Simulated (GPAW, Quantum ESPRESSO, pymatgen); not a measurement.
# How much do settings move the PBEsol cell of V3Ge?

The experiment: a structure determination of V3Ge (Zeitschrift fuer Naturforschung, Teil A. Physikalische Chemie, Kosmophysik (2,1947-32,1977) 24 1134 1969; from the Crystallography Open Database) gives coordinates of symmetry Pm-3n and, in the standard setting, a = 4.7800 Å; the temperature isn't stated. The entry comes from a compilation or from a paper whose title names another subject. Of 3 other database entries left by a screen for date, conditions and known doubts (one for each paper, copies merged, outliers from papers on other subjects dropped), 3 agree within 0.3 % on the edges; their volumes differ by -0.8 to +0.3 %. The edges are given to two decimals, so volume errors under about 0.3 % aren't resolved. The runs start from another database entry of the same phase, one of these (a = 4.7750 Å). The calculations give a static lattice, without the thermal and zero-point expansion that the measured cell holds, so a cell somewhat smaller than measured can be the better one. Before PBEsol is judged against this, how far do numerical settings move its result?

Main program and level: Quantum ESPRESSO 7.5; plane-wave DFT, scalar-relativistic, without spin-orbit coupling; levels PBEsol, program as each step says.

## Step 1: The structure

Symmetry: Pm-3n, No. 223, cubic system. The conventional cell has a = 4.775 Å, b = 4.775 Å, c = 4.775 Å, α = 90.00°, β = 90.00°, γ = 90.00°. V has 2 V at 2.39 Å and 4 Ge at 2.67 Å nearest. Nearest to Ge lie 12 V at 2.67 Å. Farther neighbours are not listed.

## Step 2: PBEsol, the base run (Quantum ESPRESSO, GBRV 1.5 ultrasoft)

PBEsol is the base level; it sets the cell against which the other runs are read. The cutoff is 544 eV.

Input file pw.in:

```
&control
  calculation = 'vc-relax'
  pseudo_dir = './'
  outdir = './tmp'
  disk_io = 'none'
  tstress = .true.
  tprnfor = .true.
  forc_conv_thr = 3.89e-04
  etot_conv_thr = 1.0e-4
  nstep = 60
/
&system
  ibrav = 0
  nat = 8
  ntyp = 2
  ecutwfc = 40
  ecutrho = 240
  occupations = 'smearing'
  smearing = 'fd'
  degauss = 0.00367
  nspin = 2
  starting_magnetization(1) = 0.40
/
&electrons
  conv_thr = 4.0e-08
  mixing_beta = 0.4
  electron_maxstep = 120
/
&ions
/
&cell
  press_conv_thr = 0.15
/
ATOMIC_SPECIES
  V 50.941 v_pbesol_v1.4.uspp.F.UPF
  Ge 72.630 ge_pbesol_v1.4.uspp.F.UPF
CELL_PARAMETERS angstrom
  4.77500000 0.00000000 0.00000000
  0.00000000 4.77500000 0.00000000
  0.00000000 0.00000000 4.77500000
ATOMIC_POSITIONS crystal
  V 0.25000000 0.00000000 0.50000000
  V 0.50000000 0.75000000 0.00000000
  V 0.75000000 0.00000000 0.50000000
  V 0.50000000 0.25000000 0.00000000
  V 0.00000000 0.50000000 0.75000000
  V 0.00000000 0.50000000 0.25000000
  Ge 0.00000000 0.00000000 0.00000000
  Ge 0.50000000 0.50000000 0.50000000
K_POINTS automatic
  7 7 7 0 0 0
```

Command:

```
$ OMP_NUM_THREADS=1 mpirun -n 8 pw.x -nk 8 -in pw.in > pw.x.log
```

Output:

```text
Program PWSCF v.7.5 starts

     This program is part of the open-source Quantum ESPRESSO suite
     for quantum simulation of materials; please cite
         "P. Giannozzi et al., J. Phys.:Condens. Matter 21 395502 (2009);
         "P. Giannozzi et al., J. Phys.:Condens. Matter 29 465901 (2017);
         "P. Giannozzi et al., J. Chem. Phys. 152 154105 (2020);
          URL
     in publications or presentations arising from this work. More details at

     Parallel version (MPI & OpenMP), running on       8 processor cores
     Number of MPI processes:                 8
     Threads/MPI process:                     1

     MPI processes distributed on     1 nodes
     54768 MiB available memory on the printing compute node when the environment starts

     Current dimensions of program PWSCF are:
     Max number of different atomic species (ntypx) = 10
     Max number of k-points (npk) =  40000
     Max angular momentum in pseudopotentials (lmaxx) =  4
     Message from routine setup:
     using ibrav=0 with symmetry is DISCOURAGED, use correct ibrav instead

     K-points division:     npool     =       8
     Subspace diagonalization in iterative solution of the eigenvalue problem:
     a serial algorithm will be used

     G-vector sticks info
     --------------------
     sticks:   dense  smooth     PW     G-vecs:    dense   smooth      PW
     Sum        1565    1041    293                46297    25173    3911

     Using Slab Decomposition

     bravais-lattice index     =            0
     lattice parameter (alat)  =       9.0234  a.u.
     unit-cell volume          =     734.7113 (a.u.)^3
     number of atoms/cell      =            8
     number of atomic types    =            2
     number of electrons       =       106.00
     number of Kohn-Sham states=           64
     kinetic-energy cutoff     =      40.0000  Ry
     charge density cutoff     =     240.0000  Ry
     scf convergence threshold =      4.0E-08
     mixing beta               =       0.4000
     number of iterations used =            8  plain     mixing
     energy convergence thresh.=      1.0E-04
     force convergence thresh. =      3.9E-04
     press convergence thresh. =      1.5E-01
     Exchange-correlation= SLA  PW   PSX  PSC
                           (   1   4  10   8   0   0   0)
     nstep                     =           60

     celldm(1)=   9.023442  celldm(2)=   0.000000  celldm(3)=   0.000000
     celldm(4)=   0.000000  celldm(5)=   0.000000  celldm(6)=   0.000000

     crystal axes: (cart. coord. in units of alat)
               a(1) = (   1.000000   0.000000   0.000000 )
               a(2) = (   0.000000   1.000000   0.000000 )
               a(3) = (   0.000000   0.000000   1.000000 )

     reciprocal axes: (cart. coord. in units 2 pi/alat)
               b(1) = (  1.000000  0.000000  0.000000 )
               b(2) = (  0.000000  1.000000  0.000000 )
               b(3) = (  0.000000  0.000000  1.000000 )

     PseudoPot. # 1 for V  read from file:
     ./v_pbesol_v1.4.uspp.F.UPF
     Pseudo is Ultrasoft + core correction, Zval = 13.0
     Generated by new atomic code, or converted to UPF format
     Using radial grid of  853 points,  6 beta functions with:
                l(1) =   0
                l(2) =   0
                l(3) =   1
                l(4) =   1
                l(5) =   2
                l(6) =   2
     Q(r) pseudized with  8 coefficients,  rinner =    1.100   1.100   1.100
                                                       1.100   1.100

     PseudoPot. # 2 for Ge read from file:
     ./ge_pbesol_v1.4.uspp.F.UPF
     Pseudo is Ultrasoft + core correction, Zval = 14.0
     Generated by new atomic code, or converted to UPF format
     Using radial grid of  873 points,  6 beta functions with:
                l(1) =   0
                l(2) =   0
                l(3) =   1
                l(4) =   1
[...]
Q(r) pseudized with  8 coefficients,  rinner =    1.400   1.400   1.400
                                                       1.400   1.400

     atomic species   valence    mass     pseudopotential
     V                13.00    50.94100     V ( 1.00)
     Ge               14.00    72.63000     Ge( 1.00)

     Starting magnetic structure
     atomic species   magnetization
     V               0.400
     Ge              0.000

     48 Sym. Ops., with inversion, found (24 have fractional translation)

   Cartesian axes

     site n.     atom                  positions (alat units)
         1        V      tau(   1) = (   0.2500000   0.0000000   0.5000000  )
         2        V      tau(   2) = (   0.5000000   0.7500000   0.0000000  )
         3        V      tau(   3) = (   0.7500000   0.0000000   0.5000000  )
         4        V      tau(   4) = (   0.5000000   0.2500000   0.0000000  )
         5        V      tau(   5) = (   0.0000000   0.5000000   0.7500000  )
         6        V      tau(   6) = (   0.0000000   0.5000000   0.2500000  )
         7        Ge     tau(   7) = (   0.0000000   0.0000000   0.0000000  )
         8        Ge     tau(   8) = (   0.5000000   0.5000000   0.5000000  )

     number of k points=    20  Fermi-Dirac smearing, width (Ry)=  0.0037
[...]
site n.     atom                  positions (alat units)
         1        V      tau(   1) = (   0.2462667   0.0000000   0.4925334  )
         2        V      tau(   2) = (   0.4925334   0.7388001   0.0000000  )
         3        V      tau(   3) = (   0.7388001   0.0000000   0.4925334  )
         4        V      tau(   4) = (   0.4925334   0.2462667   0.0000000  )
         5        V      tau(   5) = (   0.0000000   0.4925334   0.7388001  )
         6        V      tau(   6) = (   0.0000000   0.4925334   0.2462667  )
         7        Ge     tau(   7) = (   0.0000000   0.0000000   0.0000000  )
         8        Ge     tau(   8) = (   0.4925334   0.4925334   0.4925334  )

     number of k points=    20  Fermi-Dirac smearing, width (Ry)=  0.0037
     [... k-point list left out ...]

     Dense  grid:    43867 G-vectors     FFT dimensions: (  48,  48,  48)

     Smooth grid:    23871 G-vectors     FFT dimensions: (  36,  36,  36)

     Estimated max dynamical RAM per process >      92.95 MB

     Estimated total dynamical RAM >     593.64 MB

     Check: negative core charge=   -0.000008
     Generating pointlists ...

     Initial potential from superposition of free atoms

     starting charge     105.9915, renormalised to     106.0000

[...]
Starting wfcs are   78 randomized atomic wfcs

[...]
per-process dynamical memory:    79.2 Mb

     Self-consistent Calculation

[...]
c_bands:  1 eigenvalues not converged
     c_bands:  1 eigenvalues not converged
     c_bands:  1 eigenvalues not converged
     c_bands:  3 eigenvalues not converged
     c_bands:  2 eigenvalues not converged
[...]
total energy              =   -1296.50581046 Ry
[...]
iteration #  7     ecut=    40.00 Ry     beta= 0.40
     Davidson diagonalization with overlap
     ethr =  6.54E-08,  avg # of iterations =  3.4

[...]
total cpu time spent up to now is      100.0 secs

     total energy              =   -1296.50582601 Ry
     estimated scf accuracy    <       0.00000058 Ry

     total magnetization       =    -0.00 Bohr mag/cell
     absolute magnetization    =     0.00 Bohr mag/cell

     iteration #  8     ecut=    40.00 Ry     beta= 0.40
     Davidson diagonalization with overlap
     ethr =  5.44E-10,  avg # of iterations =  5.0

[...]
total cpu time spent up to now is      102.2 secs

     total energy              =   -1296.50582575 Ry
     estimated scf accuracy    <       0.00000213 Ry

     total magnetization       =    -0.00 Bohr mag/cell
     absolute magnetization    =     0.00 Bohr mag/cell

     iteration #  9     ecut=    40.00 Ry     beta= 0.40
     Davidson diagonalization with overlap
     ethr =  5.44E-10,  avg # of iterations =  4.0

     negative rho (up, down):  4.539E-03 4.539E-03

     total cpu time spent up to now is      104.3 secs

     total energy              =   -1296.50582602 Ry
     estimated scf accuracy    <       0.00000005 Ry

     total magnetization       =    -0.00 Bohr mag/cell
     absolute magnetization    =     0.00 Bohr mag/cell

     iteration # 10     ecut=    40.00 Ry     beta= 0.40
     Davidson diagonalization with overlap
     ethr =  4.27E-11,  avg # of iterations =  4.0

     negative rho (up, down):  4.539E-03 4.539E-03

     total cpu time spent up to now is      106.1 secs

     total energy              =   -1296.50582603 Ry
     estimated scf accuracy    <          2.4E-09 Ry

     total magnetization       =    -0.00 Bohr mag/cell
     absolute magnetization    =     0.00 Bohr mag/cell

     iteration # 11     ecut=    40.00 Ry     beta= 0.40
     Davidson diagonalization with overlap
     ethr =  2.23E-12,  avg # of iterations =  3.6

     negative rho (up, down):  4.539E-03 4.539E-03

     Magnetic moment per site  (integrated on atomic sphere of radius R)
[...]
atom   4 (R=0.203)  charge= 10.7918  magn= -0.0000
     atom   5 (R=0.203)  charge= 10.7918  magn= -0.0000
     atom   6 (R=0.203)  charge= 10.7918  magn= -0.0000
     atom   7 (R=0.227)  charge= 12.4606  magn=  0.0000
     atom   8 (R=0.227)  charge= 12.4606  magn=  0.0000

     total cpu time spent up to now is      107.9 secs

     End of self-consistent calculation
     [... eigenvalues left out ...]
     the Fermi energy is    17.0474 ev

!    total energy              =   -1296.50582603 Ry
     estimated scf accuracy    <          2.6E-10 Ry
     smearing contrib. (-TS)   =      -0.00818350 Ry
     internal energy E=F+TS    =   -1296.49764253 Ry

     The total energy is F=E-TS. E is the sum of the following terms:
     one-electron contribution =    -452.00049869 Ry
     hartree contribution      =     299.38211608 Ry
     xc contribution           =    -232.70793538 Ry
     ewald contribution        =    -911.17132454 Ry

     total magnetization       =    -0.00 Bohr mag/cell
     absolute magnetization    =     0.00 Bohr mag/cell

     convergence has been achieved in  11 iterations

     negative rho (up, down):  4.539E-03 4.539E-03

     Forces acting on atoms (cartesian axes, Ry/au):

[...]
atom    4 type  1   force =     0.00000000   -0.00000000    0.00000000
     atom    5 type  1   force =     0.00000000    0.00000000    0.00000000
     atom    6 type  1   force =     0.00000000    0.00000000   -0.00000000
     atom    7 type  2   force =     0.00000000    0.00000000    0.00000000
     atom    8 type  2   force =     0.00000000    0.00000000    0.00000000

     Total force =     0.000000     Total SCF correction =     0.000000

     Computing stress (Cartesian axis) and pressure

     negative rho (up, down):  4.539E-03 4.539E-03
          total   stress  (Ry/bohr**3)                   (kbar)     P=        0.23
   0.00000157   0.00000000   0.00000000            0.23        0.00        0.00
   0.00000000   0.00000157   0.00000000            0.00        0.23        0.00
   0.00000000   0.00000000   0.00000157            0.00        0.00        0.23

     Message from routine punch:
     Nothing written, as per user request (disk_io='none')

     [... timings left out ...]
=------------------------------------------------------------------------------=
   JOB DONE.
=------------------------------------------------------------------------------=
```

The job ended after 1.8 min (8 MPI ranks of Arm Neoverse V2, shared host; peak memory 0.99 GiB; 15 min of CPU time).

The steps of the relaxation:

```csv
step,energy less that of the first step (eV),largest force (eV/Å),volume (Å³)
1,0.0000,0.0000,108.87
2,-0.1278,0.0000,104.36
3,-0.1283,0.0000,104.04
4,-0.1283,0.0000,104.07
5,-0.1277,0.0000,104.07
```

```csv
"conventional cell, symmetrised",before,after,change
a (Å),4.775,4.704,-1.5 %
b (Å),4.775,4.704,-1.5 %
c (Å),4.775,4.704,-1.5 %
volume (Å³/atom),13.61,13.01,-4.4 %
```

Final coordinates:

```cif
data_structure
_symmetry_space_group_name_H-M 'P 1'
_symmetry_Int_Tables_number 1
_cell_length_a 4.7037
_cell_length_b 4.7037
_cell_length_c 4.7037
_cell_angle_alpha 90.000
_cell_angle_beta 90.000
_cell_angle_gamma 90.000
_cell_volume 104.07
loop_
_atom_site_label
_atom_site_type_symbol
_atom_site_fract_x
_atom_site_fract_y
_atom_site_fract_z
_atom_site_occupancy
V1 V 0.25000 0.00000 0.50000 1
V2 V 0.50000 0.75000 0.00000 1
V3 V 0.75000 0.00000 0.50000 1
V4 V 0.50000 0.25000 0.00000 1
V5 V 0.00000 0.50000 0.75000 1
V6 V 0.00000 0.50000 0.25000 1
Ge7 Ge 0.00000 0.00000 0.00000 1
Ge8 Ge 0.50000 0.50000 0.50000 1
```

Quantum ESPRESSO ends a cell relaxation with one calculation on a basis chosen anew, whose energy isn't comparable with those of the walk. The program keeps the symmetry of the start, so no distortion to lower symmetry was tested.

Conventional cell: a = 4.7037 Å (-1.60 %); volume 13.009 Å³ an atom; the starting moments died out.

PBEsol: volume error -4.7 %.

## Step 3: PBEsol, cutoff 735 eV

This run takes the base input with another plane-wave cutoff, for wavefunctions and density alike. Stress converges more slowly with the basis than energy does, so cells feel a low cutoff first.

pw.in, as its differences from that of step 2:

```diff
@@ -15,4 +15,4 @@
   ntyp = 2
-  ecutwfc = 40
-  ecutrho = 240
+  ecutwfc = 54
+  ecutrho = 324
   occupations = 'smearing'
```

Output:

```text
[banner, memory and clock lines left out]
Program PWSCF v.7.5 starts

          URL

     Message from routine setup:
     using ibrav=0 with symmetry is DISCOURAGED, use correct ibrav instead

     G-vector sticks info

     bravais-lattice index     =            0
     lattice parameter (alat)  =       9.0234  a.u.
     unit-cell volume          =     734.7113 (a.u.)^3
     number of atoms/cell      =            8
[...]
Computing stress (Cartesian axis) and pressure

     negative rho (up, down):  3.354E-03 3.354E-03
          total   stress  (Ry/bohr**3)                   (kbar)     P=       -0.01
[...]
0.00000000  -0.00000006   0.00000000            0.00       -0.01        0.00
   0.00000000   0.00000000  -0.00000006            0.00        0.00       -0.01

     Message from routine punch:
     Nothing written, as per user request (disk_io='none')

     [... timings left out ...]
[key lines of the parts left out:]
!    total energy              =   -1296.50741350 Ry
total magnetization       =     0.00 Bohr mag/cell
the Fermi energy is    17.0462 ev
convergence has been achieved in  11 iterations
```

It took 3 min on 8 MPI ranks; peak memory 1.3 GiB; 24 min of CPU time.

Conventional cell: a = 4.7038 Å (-1.59 %); volume 13.009 Å³ an atom; the starting moments died out.

PBEsol, cutoff 735 eV: volume error -4.7 %, against -4.7 % for PBEsol; the edges move by 0.00 % at most.

## Step 4: PBEsol, k-mesh 5×5×5

This run takes the base input with another k-mesh, to see whether the cell has converged in Brillouin-zone sampling.

pw.in, as its differences from that of step 3:

```diff
@@ -15,4 +15,4 @@
   ntyp = 2
-  ecutwfc = 54
-  ecutrho = 324
+  ecutwfc = 40
+  ecutrho = 240
   occupations = 'smearing'
@@ -50,2 +50,2 @@
 K_POINTS automatic
-  7 7 7 0 0 0
+  5 5 5 0 0 0
```

Output:

```text
[banner, memory and clock lines left out]
Program PWSCF v.7.5 starts

          URL

     Message from routine setup:
     using ibrav=0 with symmetry is DISCOURAGED, use correct ibrav instead

     G-vector sticks info

     bravais-lattice index     =            0
     lattice parameter (alat)  =       9.0234  a.u.
     unit-cell volume          =     734.7113 (a.u.)^3
     number of atoms/cell      =            8
[...]
Computing stress (Cartesian axis) and pressure

     negative rho (up, down):  4.539E-03 4.539E-03
          total   stress  (Ry/bohr**3)                   (kbar)     P=        0.23
[...]
0.00000000   0.00000159   0.00000000            0.00        0.23        0.00
   0.00000000   0.00000000   0.00000159            0.00        0.00        0.23

     Message from routine punch:
     Nothing written, as per user request (disk_io='none')

     [... timings left out ...]
[key lines of the parts left out:]
!    total energy              =   -1296.50540175 Ry
total magnetization       =    -0.00 Bohr mag/cell
the Fermi energy is    17.0342 ev
convergence has been achieved in  13 iterations
```

Wall time 76 s (8 MPI ranks); peak memory 0.93 GiB; 10 min of CPU time.

Conventional cell: a = 4.7040 Å (-1.59 %); volume 13.011 Å³ an atom; the starting moments died out.

PBEsol, k-mesh 5×5×5: volume error -4.7 %, against -4.7 % for PBEsol; the edges move by 0.01 % at most.

[end of part 1 of 2]

[Logs are printed without paths, hosts, clocks, repeated set-up lines and the standing remarks that a program may print on its own settings, such as how far it seeks lower states.]

[Hosts, paths, dates, database ids (printed as entryN), source tags and the programs' standing remarks are cut or masked in the printed files.]

[Quantum ESPRESSO's closing line is left out.]
